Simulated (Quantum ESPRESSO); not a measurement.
**Band extrema and thermoelectric coefficients of CdTe**

Aim: where do the bands of CdTe have their extrema, how heavy are electrons and holes, and what Seebeck coefficient follows?

Main program and level: Quantum ESPRESSO 7.5; DFT LDA, scalar-relativistic, plane waves, GBRV ultrasoft pseudopotentials.

The database entry behind the starting cell differs from later determinations by our own check (an axis about 1.1 % short against later determinations), so it need not match the best structure at ambient conditions.

### Step 1. The starting structure

Symmetry: F-43m, No. 216, cubic system. The conventional cell has a = 6.410 Å, b = 6.410 Å, c = 6.410 Å, α = 90.00°, β = 90.00°, γ = 90.00°. Nearest to Cd lie 4 Te at 2.78 Å. Te has 4 Cd at 2.78 Å nearest. Farther neighbours and most contacts between anions are not listed.

Structure file:

```cif
data_structure
_symmetry_space_group_name_H-M 'F-43m'
_symmetry_Int_Tables_number 216
_cell_length_a 6.4100
_cell_length_b 6.4100
_cell_length_c 6.4100
_cell_angle_alpha 90.000
_cell_angle_beta 90.000
_cell_angle_gamma 90.000
_cell_volume 263.37
loop_
_atom_site_label
_atom_site_type_symbol
_atom_site_symmetry_multiplicity
_atom_site_Wyckoff_symbol
_atom_site_fract_x
_atom_site_fract_y
_atom_site_fract_z
_atom_site_occupancy
Cd1 Cd 4 a 0.00000 0.00000 0.00000 1
Te1 Te 4 d 0.25000 0.25000 0.75000 1
```

### Step 2. A first look on a coarse mesh

A cheap first run: it tells metal from semiconductor and sets the mesh and the occupations of what follows.

The input, probe.in:

```
&CONTROL
  calculation = 'scf'
  prefix      = 'x'
  outdir      = './tmp'
  pseudo_dir  = './pseudo'
  tprnfor     = .true.
  tstress     = .true.
  verbosity   = 'high'
/
&SYSTEM
  ibrav       = 0
  nat         = 2
  ntyp        = 2
  ecutwfc     = 40.0
  ecutrho     = 240.0
  occupations = 'smearing'
  smearing    = 'gaussian'
  degauss     = 0.01
/
&ELECTRONS
  conv_thr         = 1.0d-07
  mixing_beta      = 0.7
  electron_maxstep = 100
/
ATOMIC_SPECIES
 Cd    112.4140  Cd.upf
 Te    127.6000  Te.upf
CELL_PARAMETERS angstrom
     0.000000000    3.205000000    3.205000000
     3.205000000    0.000000000    3.205000000
     3.205000000    3.205000000    0.000000000
ATOMIC_POSITIONS crystal
 Cd     0.000000000   0.000000000   0.000000000
 Te     0.250000000   0.250000000   0.250000000
K_POINTS automatic
 6 6 6 0 0 0
```

Run with:

```bash
> OMP_NUM_THREADS=1 mpirun -n 4 pw.x -nk 4 -in probe.in > probe.out
```

What it wrote:

```text
Program PWSCF v.7.5

     This program is part of the open-source Quantum ESPRESSO suite
     for quantum simulation of materials; please cite
         "P. Giannozzi et al., J. Phys.:Condens. Matter 21 395502 (2009);
         "P. Giannozzi et al., J. Phys.:Condens. Matter 29 465901 (2017);
         "P. Giannozzi et al., J. Chem. Phys. 152 154105 (2020);
     in publications or presentations arising from this work. More details at

     Message from routine setup:
     using ibrav=0 with symmetry is DISCOURAGED, use correct ibrav instead

     G-vector sticks info
     --------------------
     sticks:   dense  smooth     PW     G-vecs:    dense   smooth      PW
     Sum        1213     805    253                27941    15089    2637

     Using Slab Decomposition

     bravais-lattice index     =            0
     lattice parameter (alat)  =       8.5653  a.u.
     unit-cell volume          =     444.3352 (a.u.)^3
     number of atoms/cell      =            2
     number of atomic types    =            2
     number of electrons       =        18.00
     number of Kohn-Sham states=           13
     kinetic-energy cutoff     =      40.0000  Ry
     charge density cutoff     =     240.0000  Ry
     scf convergence threshold =      1.0E-07
     mixing beta               =       0.7000
     number of iterations used =            8  plain     mixing
     Exchange-correlation= SLA  PZ   NOGX NOGC
                           (   1   1   0   0   0   0   0)

     celldm(1)=   8.565287  celldm(2)=   0.000000  celldm(3)=   0.000000
     celldm(4)=   0.000000  celldm(5)=   0.000000  celldm(6)=   0.000000

     crystal axes: (cart. coord. in units of alat)
               a(1) = (   0.000000   0.707107   0.707107 )
               a(2) = (   0.707107   0.000000   0.707107 )
               a(3) = (   0.707107   0.707107   0.000000 )

     reciprocal axes: (cart. coord. in units 2 pi/alat)
               b(1) = ( -0.707107  0.707107  0.707107 )
               b(2) = (  0.707107 -0.707107  0.707107 )
               b(3) = (  0.707107  0.707107 -0.707107 )

     PseudoPot. # 1 for Cd read from file:
     ./pseudo/Cd.upf
     Pseudo is Ultrasoft + core correction, Zval = 12.0
     Using radial grid of  889 points,  6 beta functions with:
                l(1) =   0
                l(2) =   0
                l(3) =   1
                l(4) =   1
                l(5) =   2
                l(6) =   2
     Q(r) pseudized with  6 coefficients,  rinner =    1.000   1.000   1.000
                                                       1.000   1.000

     PseudoPot. # 2 for Te read from file:
     ./pseudo/Te.upf
     Pseudo is Ultrasoft + core correction, Zval =  6.0
     Using radial grid of  891 points,  5 beta functions with:
                l(1) =   0
                l(2) =   0
                l(3) =   1
                l(4) =   1
                l(5) =   2
     Q(r) pseudized with  6 coefficients,  rinner =    1.800   1.800   1.800
                                                       1.800   1.800

     atomic species   valence    mass     pseudopotential
     Cd               12.00   112.41400     Cd( 1.00)
     Te                6.00   127.60000     Te( 1.00)

     24 Sym. Ops. (no inversion) found

                                    s                        frac. trans.

      isym =  1     identity

 cryst.   s( 1) = (     1          0          0      )
                  (     0          1          0      )
                  (     0          0          1      )

 cart.    s( 1) = (  1.0000000 -0.0000000  0.0000000 )
                  ( -0.0000000  1.0000000  0.0000000 )
                  ( -0.0000000  0.0000000  1.0000000 )

      isym =  2     180 deg rotation - cart. axis [0,0,1]

 cryst.   s( 2) = (     0          1         -1      )
                  (     1          0         -1      )
                  (     0          0         -1      )

 cart.    s( 2) = ( -1.0000000  0.0000000  0.0000000 )
                  (  0.0000000 -1.0000000  0.0000000 )
                  (  0.0000000 -0.0000000  1.0000000 )

      isym =  3     180 deg rotation - cart. axis [0,1,0]

 cryst.   s( 3) = (     0         -1          1      )
                  (     0         -1          0      )
                  (     1         -1          0      )

 cart.    s( 3) = ( -1.0000000 -0.0000000 -0.0000000 )
                  (  0.0000000  1.0000000 -0.0000000 )
                  (  0.0000000  0.0000000 -1.0000000 )

      isym =  4     180 deg rotation - cart. axis [1,0,0]

 cryst.   s( 4) = (    -1          0          0      )
                  (    -1          0          1      )
                  (    -1          1          0      )

 cart.    s( 4) = (  1.0000000  0.0000000 -0.0000000 )
                  ( -0.0000000 -1.0000000 -0.0000000 )
                  ( -0.0000000 -0.0000000 -1.0000000 )

      isym =  5     120 deg rotation - cart. axis [-1,-1,-1]

 cryst.   s( 5) = (     0          0          1      )
[...]
cart.    s( 5) = (  0.0000000  1.0000000 -0.0000000 )
[...]
isym =  6     120 deg rotation - cart. axis [-1,1,1]

 cryst.   s( 6) = (     1         -1          0      )
[...]
cart.    s( 6) = ( -0.0000000 -1.0000000 -0.0000000 )
[...]
isym =  7     120 deg rotation - cart. axis [1,1,-1]

 cryst.   s( 7) = (    -1          1          0      )
[...]
cart.    s( 7) = ( -0.0000000  1.0000000  0.0000000 )
[...]
isym =  8     120 deg rotation - cart. axis [1,-1,1]

 cryst.   s( 8) = (     0          0         -1      )
[...]
cart.    s( 8) = (  0.0000000 -1.0000000  0.0000000 )
[...]
isym =  9     120 deg rotation - cart. axis [1,1,1]

 cryst.   s( 9) = (     0          1          0      )
[...]
cart.    s( 9) = ( -0.0000000  0.0000000  1.0000000 )
[...]
isym = 10     120 deg rotation - cart. axis [-1,1,-1]

 cryst.   s(10) = (    -1          0          1      )
[...]
cart.    s(10) = (  0.0000000 -0.0000000  1.0000000 )
[...]
isym = 11     120 deg rotation - cart. axis [1,-1,-1]

 cryst.   s(11) = (     1          0         -1      )
[...]
cart.    s(11) = (  0.0000000  0.0000000 -1.0000000 )
[...]
isym = 12     120 deg rotation - cart. axis [-1,-1,1]

 cryst.   s(12) = (     0         -1          0      )
[...]
cart.    s(12) = ( -0.0000000 -0.0000000 -1.0000000 )
[...]
-6.1005  -3.0715  -3.0715  -3.0346  -2.8343  -2.8131   3.3861   4.5774
     4.5774   7.6819   8.7346  10.7056  10.7057

     occupation numbers
     1.0000   1.0000   1.0000   1.0000   1.0000   1.0000   1.0000   1.0000
     1.0000   0.0000   0.0000   0.0000   0.0000

          k = 0.3536 0.1179-0.1179 (  1908 PWs)   bands (ev):

    -5.9143  -3.0440  -3.0304  -2.8881  -2.8046  -2.7601   1.9304   4.0101
     4.1367   8.0094   9.1341  10.8380  11.3033

     occupation numbers
     1.0000   1.0000   1.0000   1.0000   1.0000   1.0000   1.0000   1.0000
     1.0000   0.0000   0.0000   0.0000   0.0000

          k =-0.2357-0.4714 0.4714 (  1905 PWs)   bands (ev):

    -5.7668  -3.0278  -3.0131  -2.8408  -2.8057  -2.4343   0.7573   3.4478
     4.0497   7.8975   9.7991  11.1044  11.7625

     occupation numbers
     1.0000   1.0000   1.0000   1.0000   1.0000   1.0000   1.0000   1.0000
     1.0000   0.0000   0.0000   0.0000   0.0000

          k =-0.1179-0.3536 0.3536 (  1906 PWs)   bands (ev):

    -5.8032  -3.0290  -3.0285  -2.8252  -2.8244  -2.5287   1.0453   3.3013
     4.3715   7.9647  10.0385  10.7905  11.5248

     occupation numbers
     1.0000   1.0000   1.0000   1.0000   1.0000   1.0000   1.0000   1.0000
     1.0000   0.0000   0.0000   0.0000   0.0000

          k = 0.0000-0.2357 0.2357 (  1907 PWs)   bands (ev):

[...]
occupation numbers
[...]
k = 0.4714 0.0000-0.0000 (  1900 PWs)   bands (ev):

[...]
occupation numbers
[...]
k =-0.1179-0.5893 0.5893 (  1886 PWs)   bands (ev):

[...]
occupation numbers
[...]
k =-0.0000-0.4714 0.4714 (  1896 PWs)   bands (ev):

[...]
occupation numbers
[...]
k =-0.7071 0.0000 0.0000 (  1868 PWs)   bands (ev):

    -5.6622  -2.9488  -2.9268  -2.9268  -2.7812  -2.3181   0.6758   3.2248
     3.2248   7.5902   7.7428  14.0424  14.4979

     occupation numbers
     1.0000   1.0000   1.0000   1.0000   1.0000   1.0000   1.0000   1.0000
     1.0000   0.0000   0.0000   0.0000   0.0000

          k =-0.2357-0.4714 0.7071 (  1902 PWs)   bands (ev):

    -5.7687  -3.0063  -2.9976  -2.8722  -2.8048  -2.5057   1.2318   2.9922
     3.8057   8.7588   9.2226  10.3888  12.6721

     occupation numbers
     1.0000   1.0000   1.0000   1.0000   1.0000   1.0000   1.0000   1.0000
     1.0000   0.0000   0.0000   0.0000   0.0000

          k =-0.1179-0.3536 0.5893 (  1892 PWs)   bands (ev):

    -5.6980  -2.9984  -2.9803  -2.8506  -2.8159  -2.2932   0.7999   2.6609
     3.4998   8.8841   9.7015  10.9169  12.4863

     occupation numbers
     1.0000   1.0000   1.0000   1.0000   1.0000   1.0000   1.0000   1.0000
     1.0000   0.0000   0.0000   0.0000   0.0000

          k =-0.7071 0.2357 0.0000 (  1892 PWs)   bands (ev):

    -5.6635  -2.9668  -2.9642  -2.8774  -2.8035  -2.2421   0.7580   2.8582
     2.9252   8.8480   8.8666  11.8994  12.1389

     occupation numbers
     1.0000   1.0000   1.0000   1.0000   1.0000   1.0000   1.0000   1.0000
     1.0000   0.0000   0.0000   0.0000   0.0000

     the Fermi energy is     5.5591 ev

!    total energy              =    -141.11203972 Ry
     estimated scf accuracy    <       0.00000007 Ry
     smearing contrib. (-TS)   =      -0.00000071 Ry
     internal energy E=F+TS    =    -141.11203901 Ry

     The total energy is F=E-TS. E is the sum of the following terms:
     one-electron contribution =     -45.25037946 Ry
     hartree contribution      =      35.21770796 Ry
     xc contribution           =     -53.41547467 Ry
     ewald contribution        =     -77.66389284 Ry

     convergence has been achieved in   8 iterations

     negative rho (up, down):  2.137E-02 0.000E+00

     Forces acting on atoms (cartesian axes, Ry/au):

     atom    1 type  1   force =    -0.00000000    0.00000000    0.00000000
     atom    2 type  2   force =     0.00000000   -0.00000000   -0.00000000
     The non-local contrib.  to forces
     atom    1 type  1   force =     0.00000000    0.00000000    0.00000000
     atom    2 type  2   force =    -0.00000000   -0.00000000    0.00000000
     The ionic contribution  to forces
     atom    1 type  1   force =    -0.00000000    0.00000000    0.00000000
     atom    2 type  2   force =    -0.00000000    0.00000000   -0.00000000
     The local contribution  to forces
     atom    1 type  1   force =     0.00000000    0.00000000    0.00000000
     atom    2 type  2   force =     0.00000000    0.00000000   -0.00000000
     The core correction contribution to forces
     atom    1 type  1   force =    -0.00000000   -0.00000000    0.00000000
     atom    2 type  2   force =    -0.00000000   -0.00000000    0.00000000
     The Hubbard contrib.    to forces
     atom    1 type  1   force =     0.00000000    0.00000000    0.00000000
     atom    2 type  2   force =     0.00000000    0.00000000    0.00000000
     The SCF correction term to forces
     atom    1 type  1   force =     0.00000000   -0.00000000    0.00000000
     atom    2 type  2   force =     0.00000000   -0.00000000   -0.00000000

     Total force =     0.000000     Total SCF correction =     0.000000

     Computing stress (Cartesian axis) and pressure

     negative rho (up, down):  2.137E-02 0.000E+00
          total   stress  (Ry/bohr**3)                   (kbar)     P=        0.53
   0.00000359  -0.00000000   0.00000000            0.53       -0.00        0.00
  -0.00000000   0.00000359   0.00000000           -0.00        0.53        0.00
   0.00000000   0.00000000   0.00000359            0.00        0.00        0.53

     kinetic stress (kbar)   7187.78     -0.00     -0.00
                               -0.00   7187.78      0.00
                               -0.00      0.00   7187.78

     local   stress (kbar)   4179.23     -0.00      0.00
                               -0.00   4179.23      0.00
                                0.00      0.00   4179.23

     nonloc. stress (kbar)  -3703.78      0.00      0.00
                                0.00  -3703.78     -0.00
                                0.00     -0.00  -3703.78

     hartree stress (kbar)   3886.48     -0.00     -0.00
                               -0.00   3886.48     -0.00
                               -0.00     -0.00   3886.48

     exc-cor stress (kbar)   8792.77      0.00      0.00
                                0.00   8792.77      0.00
                                0.00      0.00   8792.77

     corecor stress (kbar) -11771.28     -0.00      0.00
                               -0.00 -11771.28      0.00
                                0.00      0.00 -11771.28

     ewald   stress (kbar)  -8570.67      0.00      0.00
                                0.00  -8570.67      0.00
                                0.00      0.00  -8570.67

     hubbard stress (kbar)      0.00      0.00      0.00
                                0.00      0.00      0.00
                                0.00      0.00      0.00

     DFT-D   stress (kbar)      0.00      0.00      0.00
[...]
XDM     stress (kbar)      0.00      0.00      0.00
[...]
dft-nl  stress (kbar)      0.00      0.00      0.00
                                0.00      0.00      0.00
                                0.00      0.00      0.00

     TS-vdW  stress (kbar)      0.00      0.00      0.00
                                0.00      0.00      0.00
                                0.00      0.00      0.00

     MDB     stress (kbar)      0.00      0.00      0.00
                                0.00      0.00      0.00
                                0.00      0.00      0.00

     3D-RISM stress (kbar)      0.00      0.00      0.00
                                0.00      0.00      0.00
                                0.00      0.00      0.00

     Writing all to output data dir ./tmp/x.save/ :
     XML data file, charge density, pseudopotentials, collected wavefunctions

   JOB DONE.
```

Wall time 3.1 s (4 MPI ranks of Arm Neoverse V2, shared host); peak memory 0.08 GiB; 12 s of CPU time.

Numbers from this step:

- free energy: -1919.9271 eV
- energy per atom: -959.9636 eV
- volume per atom: 32.92 Å³
- pressure: 0.05300 GPa
- gap on the ground-state mesh: 0.5981 eV

The cell starts near rest (0.1 GPa), and the mesh shows a gap of 0.60 eV.

[end of part 1 of 4]

[Launcher and loader lines and one remark on files are left out of these logs.]

[Logs are printed without paths, hosts, clocks, repeated set-up lines and the standing remarks that a program may print on its own settings, such as how far it seeks lower states.]

[Hosts, paths, dates, database ids (printed as entryN), source tags and the programs' standing remarks are cut or masked in the printed files.]
